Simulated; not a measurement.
System: SiC (P6_3mc).

```cif
data_structure
_symmetry_space_group_name_H-M 'P 1'
_symmetry_Int_Tables_number 1
_cell_length_a 3.0735
_cell_length_b 3.0735
_cell_length_c 5.0452
_cell_angle_alpha 90.000
_cell_angle_beta 90.000
_cell_angle_gamma 120.000
_cell_volume 41.27
loop_
_atom_site_label
_atom_site_type_symbol
_atom_site_fract_x
_atom_site_fract_y
_atom_site_fract_z
_atom_site_occupancy
Si1 Si 0.33333 0.66667 0.49960 1
Si2 Si 0.66667 0.33333 0.99960 1
C3 C 0.33333 0.66667 0.87540 1
C4 C 0.66667 0.33333 0.37540 1
```

The cell and positions are those that the Materials Project relaxed with its own functionals (PBE, PBE+U or r2SCAN), kept fixed.

Gaps computed with an electronic-structure code without a self-energy: PBE 2.27 eV, r2SCAN 2.65 eV and PBE0 3.88 eV. The mean ε∞ by PBE perturbation theory is 7.03.

**Question.** Estimate the G0W0@PBE gap with 6×6×4 mesh, 265 empty bands, screening to 200 eV, PAW set soft_1 files.

About 3.15 eV: on its mesh the run moves the gap from 2.27 eV by +0.88 eV. Among the scalar-relativistic levels given, r2SCAN is nearest (−0.50 eV). One-shot corrections scale roughly with one over ε∞, here 0.14. Bands and cutoff are finite, so the gap is not at the basis limit. The miss can reach some tenths of an eV and take either sign; the mesh is an error of its own.

Measured cost of this study's runs, whether or not they are used above (SiC, 4 atoms), all on 1 × NVIDIA H100 80GB HBM3 (shared by up to 6 runs) with 3 threads of AMD EPYC 7R13 (Zen 3), shared host:

| run | level | k-mesh | cutoff | empty bands | screening cutoff | frequencies | wall time |
| --- | --- | --- | --- | --- | --- | --- | --- |
| SCF and bands | PBE | 12×12×6 | 420 eV | – | – | – | 4.9 s |
| G0W0 | PBE | 6×6×4 | 420 eV | 265 | 200 eV | contour deformation | 13 s |
| SCF and bands | r2SCAN | 12×12×6 | 500 eV | – | – | – | 5.9 s |
| dielectric response | PBE | 9×9×4 | 420 eV | – | – | – | 34 s |
| SCF and bands | PBE0 | 6×6×4 | 420 eV | – | – | – | 17 s |

[Paths, hosts, dates, memory and timing lines, banners, echoed tables and standing remarks are left out of the program output.]

[Logs are printed without paths, hosts, clocks, repeated set-up lines and the standing remarks that a program may print on its own settings, such as how far it seeks lower states.]

[Runs of the session that timed out or met a known fault of the program may be left out.]

[Cells called generated may have been cut or substituted from an entry of the Crystallography Open Database or the Materials Project.]

[Hosts, paths, dates, database ids (printed as entryN), source tags and the programs' standing remarks are cut or masked in the printed files.]
